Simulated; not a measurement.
All by the program, PBE, independent particles, without spin-orbit coupling, without spin polarisation; meshes and broadenings differ.

Task: Order these by Drude plasma energy along the first axis, lowest first.
A. TiC (Fm-3m), 10.1 Å³ an atom
B. V3Si (Pm-3n), 13.2 Å³ an atom
C. TiAl3 (I4/mmm), 15.6 Å³ an atom
D. TiSi2 (Fddd), 14.0 Å³ an atom

Result: B (3.33 eV), A (3.64 eV), C (4.34 eV), D (5.23 eV).

For reference: TiSi2, a metal, with a Drude term, main peak of the conductivity above 1 eV at 5.15 eV; TiAl3, a metal, with a Drude term, main peak of the conductivity above 1 eV at 4.39 eV; V3Si, a metal, with a Drude term, main peak of the conductivity above 1 eV at 3.00 eV; TiC, a metal, with a Drude term, main peak of the conductivity above 1 eV at 6.88 eV.

Measured cost of this study's runs, whether or not they are used above (cutoff 420 eV), on shared hosts:

| run | level | formula | atoms | k-mesh | dense mesh | hardware | wall time |
| --- | --- | --- | --- | --- | --- | --- | --- |
| SCF and bands | PBE | TiSi2 | 6 | 6×6×6 | – | 4 threads of Arm Neoverse V2 | 3.6 s |
| SCF and optical response | PBE | TiSi2 | 6 | 6×6×6 | 8×8×8 | 4 threads of Arm Neoverse V2 | 88 s |
| SCF and bands | PBE | TiAl3 | 4 | 8×8×8 | – | 4 threads of Intel Xeon Platinum 8488C (Sapphire Rapids) | 2.6 s |
| SCF and optical response | PBE | TiAl3 | 4 | 11×11×11 | 12×12×12 | 4 threads of Intel Xeon Platinum 8488C (Sapphire Rapids) | 22 s |
| SCF and optical response | PBE | V3Si | 8 | 5×5×5 | 6×6×6 | 4 threads of Intel Xeon Platinum 8559C (Emerald Rapids) | 32 s |
| SCF and bands | PBE | TiC | 2 | 9×9×9 | – | 4 threads of Intel Xeon 6975P-C (Granite Rapids) | 0.34 s |
| SCF and optical response | PBE | TiC | 2 | 12×12×12 | 18×18×18 | 4 threads of Intel Xeon 6975P-C (Granite Rapids) | 5.2 s |
| SCF and bands | PBE, spin-polarised | V3Si | 8 | 5×5×5 | – | 4 threads of AMD EPYC (Zen 3) | 37 s |
